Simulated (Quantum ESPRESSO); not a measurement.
# Angle-resolved view of bilayer H-MoS2, part 2 of 7

Wanted: the bands by layer, the work function or ionisation potential, and valence spectra of bilayer H-MoS2.

What experiments report for this system:
- Spin–orbit splitting, valence band splitting at K from A-B exciton separation: 0.15 eV (photoluminescence; CVD monolayers stacked into twisted bilayers on SiO2/Si; difference of A and B exciton PL peaks, not a direct band splitting; includes exciton binding differences). “Precise control of the interlayer twist angle in large scale MoS2 homostructures”, 2020, pmc:7195481.
- Band energy, splitting of the two upper valence bands at Gamma (interlayer coupling of S pz): 720 meV (static ARPES, 80 eV photons; epitaxial bilayer on Ag(111); 70 K; Bilayer supported on metallic Ag(111), not freestanding). “Momentum-resolved linear dichroism in bilayer MoS2”, 2019, arxiv:1910.01848.
- Band energy, lower valence subband at Gamma, binding energy against Fermi level (approximate): 1.9 eV (ARPES; MBE-grown, nominal 1.4 ML, bilayer growth on graphene/Ir(111); 20 K; Mixed-thickness sample (1.4 ML total coverage); relative to the substrate-dependent Fermi level). “Narrow photoluminescence peak of epitaxial MoS2 on graphene/Ir(111)”, 2018, arxiv:1809.01886.

Quantum ESPRESSO 7.5; DFT, PBEsol, plane waves, ultrasoft GBRV pseudopotentials, scalar-relativistic (the session's first sound run).

So far: The structure; Projected DOS and spectra.

### 3. Relaxing the atoms

System of this step: MoS2. The cell holds 6 atoms: 4 S and 2 Mo. Its edges and angles: a = 3.169 Å, b = 3.169 Å, c = 24.292 Å, α = 90.0°, β = 90.0°, γ = 120.0°. It derives from MoS2. How the cell was made: sheets cut from a layered crystal; 2 sheets. Regions: L1, 1 atom (1 S); L2, 1 atom (1 Mo); L3, 1 atom (1 S); rest, 3 atoms (2 S and 1 Mo). Vacuum lies along c.

The cut or typed positions aren't at rest, and spectra shift with geometry, so the relaxation comes first. A dispersion term is on, which sets the spacing of the sheets.

Contents of relax.in:

```
&control
  calculation = 'relax'
  prefix = 'pes'
  outdir = './tmp'
  pseudo_dir = './pp'
  tprnfor = .true.
  nstep = 45
  forc_conv_thr = 0.00117
/
&system
  ibrav = 0
  nat = 6
  ntyp = 2
  ecutwfc = 40.0
  ecutrho = 200.0
  occupations = 'smearing'
  nbnd = 34
  smearing = 'fd'
  degauss = 0.00147
  vdw_corr = 'dft-d3'
  dftd3_version = 4
/
&electrons
  conv_thr = 3.6e-08
  mixing_beta = 0.3
  electron_maxstep = 120
  mixing_mode = 'local-TF'
/
&ions
/
ATOMIC_SPECIES
S 32.0600 s_pbesol_v1.4.uspp.F.UPF
Mo 95.9500 mo_pbesol_v1.uspp.F.UPF
CELL_PARAMETERS angstrom
 3.169000000 0.000000000 0.000000000
 -1.584500000 2.744434505 0.000000000
 0.000000000 0.000000000 24.292296000
ATOMIC_POSITIONS crystal
S 0.333333333 0.666666667 0.691260143
Mo 0.666666667 0.333333333 0.626830333
S 0.333333333 0.666666667 0.562400524
S 0.666666667 0.333333333 0.437599476
Mo 0.333333333 0.666666667 0.373169667
S 0.666666667 0.333333333 0.308739857
K_POINTS automatic
12 12 1 0 0 0
```

Command:

```
$ OMP_NUM_THREADS=1 mpirun -n 4 pw.x -nk 4 -in relax.in > relax.out
```

Output:

```text
[banner, memory and clock lines left out]
Program PWSCF v.7.5 starts

          URL

     Message from routine setup:
     using ibrav=0 with symmetry is DISCOURAGED, use correct ibrav instead

     G-vector sticks info

     bravais-lattice index     =            0
     lattice parameter (alat)  =       5.9885  a.u.
     unit-cell volume          =    1425.7398 (a.u.)^3
     number of atoms/cell      =            6
     number of atomic types    =            2
     number of electrons       =        52.00
     number of Kohn-Sham states=           34
     kinetic-energy cutoff     =      40.0000  Ry
     charge density cutoff     =     200.0000  Ry
     scf convergence threshold =      3.6E-08
     mixing beta               =       0.3000
     number of iterations used =            8  local-TF  mixing
     energy convergence thresh.=      1.0E-04
     force convergence thresh. =      1.2E-03
     Exchange-correlation= SLA  PW   PSX  PSC
                           (   1   4  10   8   0   0   0)
     nstep                     =           45

     celldm(1)=   5.988542  celldm(2)=   0.000000  celldm(3)=   0.000000
     celldm(4)=   0.000000  celldm(5)=   0.000000  celldm(6)=   0.000000

     crystal axes: (cart. coord. in units of alat)
               a(1) = (   1.000000   0.000000   0.000000 )
               a(2) = (  -0.500000   0.866025   0.000000 )
               a(3) = (   0.000000   0.000000   7.665603 )

     reciprocal axes: (cart. coord. in units 2 pi/alat)
               b(1) = (  1.000000  0.577350 -0.000000 )
               b(2) = (  0.000000  1.154701  0.000000 )
               b(3) = (  0.000000 -0.000000  0.130453 )

     PseudoPot. # 1 for S  read from file:
     ./pp/s_pbesol_v1.4.uspp.F.UPF
     Pseudo is Ultrasoft + core correction, Zval =  6.0
     Generated by new atomic code, or converted to UPF format
     Using radial grid of  907 points,  6 beta functions with:
                l(1) =   0
                l(2) =   0
                l(3) =   1
                l(4) =   1
                l(5) =   2
                l(6) =   2
     Q(r) pseudized with  8 coefficients,  rinner =    1.300   1.300   1.300
                                                       1.300   1.300

     PseudoPot. # 2 for Mo read from file:
     ./pp/mo_pbesol_v1.uspp.F.UPF
     Pseudo is Ultrasoft + core correction, Zval = 14.0
     Generated by new atomic code, or converted to UPF format
     Using radial grid of  889 points,  6 beta functions with:
                l(1) =   0
                l(2) =   0
                l(3) =   1
                l(4) =   1
                l(5) =   2
                l(6) =   2
     Q(r) pseudized with  6 coefficients,  rinner =    1.000   1.000   1.000
                                                       1.000   1.000

     atomic species   valence    mass     pseudopotential
     S                 6.00    32.06000     S ( 1.00)
     Mo               14.00    95.95000     Mo( 1.00)

     12 Sym. Ops., with inversion, found

   Cartesian axes

     site n.     atom                  positions (alat units)
         1        S      tau(   1) = (  -0.0000000   0.5773503   5.2989258  )
         2        Mo     tau(   2) = (   0.5000000   0.2886751   4.8050325  )
         3        S      tau(   3) = (  -0.0000000   0.5773503   4.3111392  )
         4        S      tau(   4) = (   0.5000000   0.2886751   3.3544639  )
         5        Mo     tau(   5) = (  -0.0000000   0.5773503   2.8605705  )
         6        S      tau(   6) = (   0.5000000   0.2886751   2.3666772  )

     DFT-D3 Dispersion Correction (3-body terms):
       Reference C6 values for interpolation:

         atom   Coordination number   C6
         S          0.000           268.01
         S          0.995           261.99
         S          1.990           251.62
         Mo         0.000          1691.79
         Mo         1.942          1004.01
         Mo        11.056           674.22

       Values used:

         atom   Coordination number  R0_AB[au]  C6      C8
         S          3.710            3.128    251.62  12327.25
         Mo        10.067            3.547    674.22  77634.20
         S          3.795            3.128    251.62  12327.25
         S          3.795            3.128    251.62  12327.25
         Mo        10.067            3.547    674.22  77634.20
         S          3.710            3.128    251.62  12327.25

         Molecular C6 ( Ry / a.u.^6 ) =     13294.63

     number of k points=    19  Fermi-Dirac smearing, width (Ry)=  0.0015
                       cart. coord. in units 2pi/alat
        k(    1) = (   0.0000000   0.0000000   0.0000000), wk =   0.0138889
        k(    2) = (   0.0000000   0.0962250   0.0000000), wk =   0.0833333
        k(    3) = (   0.0000000   0.1924501   0.0000000), wk =   0.0833333
        k(    4) = (   0.0000000   0.2886751   0.0000000), wk =   0.0833333
        k(    5) = (   0.0000000   0.3849002   0.0000000), wk =   0.0833333
        k(    6) = (   0.0000000   0.4811252   0.0000000), wk =   0.0833333
        k(    7) = (   0.0000000  -0.5773503   0.0000000), wk =   0.0416667
        k(    8) = (   0.0833333   0.1443376   0.0000000), wk =   0.0833333
        k(    9) = (   0.0833333   0.2405626   0.0000000), wk =   0.1666667
        k(   10) = (   0.0833333   0.3367877   0.0000000), wk =   0.1666667
        k(   11) = (   0.0833333   0.4330127   0.0000000), wk =   0.1666667
        k(   12) = (   0.0833333   0.5292377   0.0000000), wk =   0.1666667
        k(   13) = (   0.1666667   0.2886751   0.0000000), wk =   0.0833333
        k(   14) = (   0.1666667   0.3849002   0.0000000), wk =   0.1666667
        k(   15) = (   0.1666667   0.4811252   0.0000000), wk =   0.1666667
        k(   16) = (   0.1666667   0.5773503   0.0000000), wk =   0.0833333
        k(   17) = (   0.2500000   0.4330127   0.0000000), wk =   0.0833333
        k(   18) = (   0.2500000   0.5292377   0.0000000), wk =   0.1666667
        k(   19) = (   0.3333333   0.5773503   0.0000000), wk =   0.0277778

     Dense  grid:    68241 G-vectors     FFT dimensions: (  27,  27, 216)

     Smooth grid:    48473 G-vectors     FFT dimensions: (  25,  25, 192)

     Initial potential from superposition of free atoms

     starting charge      51.9979, renormalised to      52.0000

     negative rho (up, down):  2.849E-03 0.000E+00
     Starting wfcs are   42 randomized atomic wfcs

     per-process dynamical memory:    70.1 Mb

     Self-consistent Calculation

     iteration #  1     ecut=    40.00 Ry     beta= 0.30
     Davidson diagonalization with overlap
[...]
smearing contrib. (-TS)   =      -0.00000000 Ry
     internal energy E=F+TS    =    -375.27477117 Ry

     The total energy is F=E-TS. E is the sum of the following terms:
     one-electron contribution =   -2553.38908077 Ry
     hartree contribution      =    1283.54338264 Ry
     xc contribution           =     -72.02622285 Ry
     ewald contribution        =     966.72401494 Ry
     DFT-D3 Dispersion         =      -0.12686513 Ry

     convergence has been achieved in  10 iterations

[...]
Forces acting on atoms (cartesian axes, Ry/au):

[...]
atom    5 type  2   force =     0.00000000   -0.00000000    0.00160044
     atom    6 type  1   force =     0.00000000    0.00000000   -0.00146396

     Total force =     0.007129     Total SCF correction =     0.000023
     Energy error            =      1.9E-04 Ry
     Gradient error          =      4.6E-03 Ry/Bohr

     number of scf cycles    =  10
     number of bfgs steps    =   9

     energy             old  =    -375.2745834592 Ry
     energy             new  =    -375.2747711717 Ry

     CASE: energy            _new < energy            _old

     new trust radius        =       0.0335811621 bohr
     new conv_thr            =       0.0000000007 Ry

ATOMIC_POSITIONS (crystal)
[...]
Mo               0.3333333330        0.6666666670        0.3752518867
S                0.6666666670        0.3333333330        0.3118008024

     XML data file
     NEW-OLD atomic charge density approx. for the potential

[...]
per-process dynamical memory:    93.0 Mb

     Self-consistent Calculation

[...]
total energy              =    -375.27503767 Ry
     estimated scf accuracy    <       0.00000022 Ry

     iteration #  7     ecut=    40.00 Ry     beta= 0.30
     Davidson diagonalization with overlap
     ethr =  4.30E-10,  avg # of iterations =  2.1

[...]
total energy              =    -375.27503770 Ry
     estimated scf accuracy    <       0.00000003 Ry

     iteration #  8     ecut=    40.00 Ry     beta= 0.30
     Davidson diagonalization with overlap
     ethr =  6.25E-11,  avg # of iterations =  3.8

[...]
total energy              =    -375.27503771 Ry
     estimated scf accuracy    <          6.7E-09 Ry

     iteration #  9     ecut=    40.00 Ry     beta= 0.30
     Davidson diagonalization with overlap
     ethr =  1.30E-11,  avg # of iterations =  3.1

     negative rho (up, down):  3.177E-03 0.000E+00

     total energy              =    -375.27503771 Ry
     estimated scf accuracy    <          2.1E-09 Ry

     iteration # 10     ecut=    40.00 Ry     beta= 0.30
     Davidson diagonalization with overlap
     ethr =  4.13E-12,  avg # of iterations =  2.4

     negative rho (up, down):  3.177E-03 0.000E+00

     total energy              =    -375.27503771 Ry
     estimated scf accuracy    <          8.1E-10 Ry

     iteration # 11     ecut=    40.00 Ry     beta= 0.30
     Davidson diagonalization with overlap
     ethr =  1.56E-12,  avg # of iterations =  1.9

     negative rho (up, down):  3.185E-03 0.000E+00

     End of self-consistent calculation

[...]
k = 0.0000-0.5774 0.0000 (  6068 PWs)   bands (ev):

[...]
k = 0.0833 0.5292 0.0000 (  6107 PWs)   bands (ev):

[...]
6.4351   6.6866

          k = 0.1667 0.2887 0.0000 (  6080 PWs)   bands (ev):

[...]
6.4312   6.6811

          k = 0.1667 0.3849 0.0000 (  6086 PWs)   bands (ev):

[...]
6.6054   6.9701

          k = 0.1667 0.4811 0.0000 (  6122 PWs)   bands (ev):

[...]
6.5843   6.9927

          k = 0.1667 0.5774 0.0000 (  6130 PWs)   bands (ev):

[...]
6.5621   6.9295

          k = 0.2500 0.4330 0.0000 (  6130 PWs)   bands (ev):

[...]
6.7707   7.1530

          k = 0.2500 0.5292 0.0000 (  6146 PWs)   bands (ev):

   -58.4850 -58.4850 -32.8176 -32.8176 -32.6944 -32.6944 -32.6229 -32.6229
    -9.8654  -9.8202  -9.7239  -9.6947  -3.2270  -3.1402  -2.9447  -2.8352
    -1.8061  -1.5974  -1.2140  -1.0422  -0.8764  -0.6608   0.1983   0.4387
     1.9364   2.0273   4.1200   4.1687   5.1340   5.5448   5.5992   5.7555
     6.9309   7.2008

          k = 0.3333 0.5774 0.0000 (  6180 PWs)   bands (ev):

   -58.4837 -58.4837 -32.7886 -32.7886 -32.7401 -32.7400 -32.6202 -32.6202
    -9.7599  -9.7599  -9.6698  -9.6698  -3.3799  -3.2848  -2.4969  -2.4969
    -2.0283  -1.8816  -1.4266  -1.4266  -0.6872  -0.6872   0.1677   0.1677
     2.1355   2.2292   3.8791   3.8791   5.0311   5.6216   5.8625   5.8625
     7.2022   7.2022

     the Fermi energy is     3.2690 ev

!    total energy              =    -375.27503771 Ry
     estimated scf accuracy    <          5.5E-10 Ry
     smearing contrib. (-TS)   =      -0.00000000 Ry
     internal energy E=F+TS    =    -375.27503771 Ry

     The total energy is F=E-TS. E is the sum of the following terms:
     one-electron contribution =   -2571.28443052 Ry
     hartree contribution      =    1292.49063597 Ry
     xc contribution           =     -72.03079548 Ry
     ewald contribution        =     975.67682798 Ry
     DFT-D3 Dispersion         =      -0.12727567 Ry

     convergence has been achieved in  11 iterations

     negative rho (up, down):  3.185E-03 0.000E+00

     Forces acting on atoms (cartesian axes, Ry/au):

     atom    1 type  1   force =     0.00000000    0.00000000    0.00206569
     atom    2 type  2   force =     0.00000000    0.00000000   -0.00148546
     atom    3 type  1   force =     0.00000000    0.00000000   -0.00480222
     atom    4 type  1   force =    -0.00000000    0.00000000    0.00480222
     atom    5 type  2   force =     0.00000000    0.00000000    0.00148546
     atom    6 type  1   force =    -0.00000000   -0.00000000   -0.00206569

     Total force =     0.007686     Total SCF correction =     0.000028
     Energy error            =      2.7E-04 Ry
     Gradient error          =      4.8E-03 Ry/Bohr

     number of scf cycles    =  11
     number of bfgs steps    =  10

     energy             old  =    -375.2747711717 Ry
     energy             new  =    -375.2750377091 Ry

     CASE: energy            _new < energy            _old

     new trust radius        =       0.0503717432 bohr
     new conv_thr            =       0.0000000010 Ry

ATOMIC_POSITIONS (crystal)
S                0.3333333330        0.6666666670        0.6871019123
Mo               0.6666666670        0.3333333330        0.6236805730
S                0.3333333330        0.6666666670        0.5602562355
S                0.6666666670        0.3333333330        0.4397437645
Mo               0.3333333330        0.6666666670        0.3763194270
S                0.6666666670        0.3333333330        0.3128980877

     XML data file
     NEW-OLD atomic charge density approx. for the potential

     negative rho (up, down):  2.847E-03 0.000E+00

     per-process dynamical memory:    93.0 Mb

     Self-consistent Calculation

     iteration #  1     ecut=    40.00 Ry     beta= 0.30
     Davidson diagonalization with overlap
     ethr =  1.00E-06,  avg # of iterations =  8.7

     negative rho (up, down):  2.860E-03 0.000E+00

     total energy              =    -375.27544334 Ry
     estimated scf accuracy    <       0.00076038 Ry

     iteration #  2     ecut=    40.00 Ry     beta= 0.30
     Davidson diagonalization with overlap
     ethr =  1.46E-06,  avg # of iterations =  1.0

     negative rho (up, down):  2.899E-03 0.000E+00

     total energy              =    -375.27535309 Ry
     estimated scf accuracy    <       0.00043513 Ry

     iteration #  3     ecut=    40.00 Ry     beta= 0.30
     Davidson diagonalization with overlap
     ethr =  8.37E-07,  avg # of iterations =  1.0

     negative rho (up, down):  2.877E-03 0.000E+00

     total energy              =    -375.27538887 Ry
     es
```

Wall time 3.1 min (4 MPI ranks of AMD EPYC 9R45, shared host); 12 min of CPU time.

Step by step:

```
step  energy less that of the first step (eV)  largest force (eV/Å)
   1                                   0.0000                0.3977
   2                                  -0.0085                0.2597
   3                                  -0.0132                0.1170
   4                                  -0.0143                0.0603
   5                                  -0.0146                0.0734
   6                                  -0.0150                0.0825
   7                                  -0.0157                0.0911
   8                                  -0.0169                0.0999
   9                                  -0.0186                0.1089
  10                                  -0.0212                0.1170
  11                                  -0.0248                0.1235
  12                                  -0.0296                0.1258
  13                                  -0.0349                0.1107
  14                                  -0.0364                0.0672
  15                                  -0.0371                0.0539
  16                                  -0.0373                0.0377
  17                                  -0.0374                0.0188
```

The atoms that moved most (Å):

```
atom     dx     dy      dz  length
  S1  0.000  0.000  -0.170   0.170
  S6  0.000  0.000   0.170   0.170
 Mo5  0.000  0.000   0.148   0.148
 Mo2  0.000  0.000  -0.148   0.148
  S4  0.000  0.000   0.126   0.126
  S3  0.000  0.000  -0.126   0.126
```

Final coordinates:

```xyz
6
Lattice="3.1690 0.0000 0.0000 -1.5845 2.7444 0.0000 0.0000 0.0000 24.2923" Properties=species:S:1:pos:R:3
S     0.0000    1.8296   16.6218
Mo    1.5845    0.9148   15.0788
S     0.0000    1.8296   13.5360
S     1.5845    0.9148   10.7563
Mo    0.0000    1.8296    9.2135
S     1.5845    0.9148    7.6705
```

This step gave:

* free energy: -5105.8896 eV
* Fermi energy: 3.411 eV
* gap on the k-mesh: 0.9119 eV

The relaxation ends 6.2 meV an atom lower, with a largest force of 0.019 eV/Å.

(Part 2 of 7 ends here.)

[Logs are printed without paths, hosts, clocks, repeated set-up lines and the standing remarks that a program may print on its own settings, such as how far it seeks lower states.]

[Hosts, paths, dates, database ids (printed as entryN), source tags and the programs' standing remarks are cut or masked in the printed files.]

[Maps of the electrostatic potential energy from the unnamed code leave out the sawtooth potential of an applied field or a dipole correction, so their vacuum need not be flat; work functions include it.]
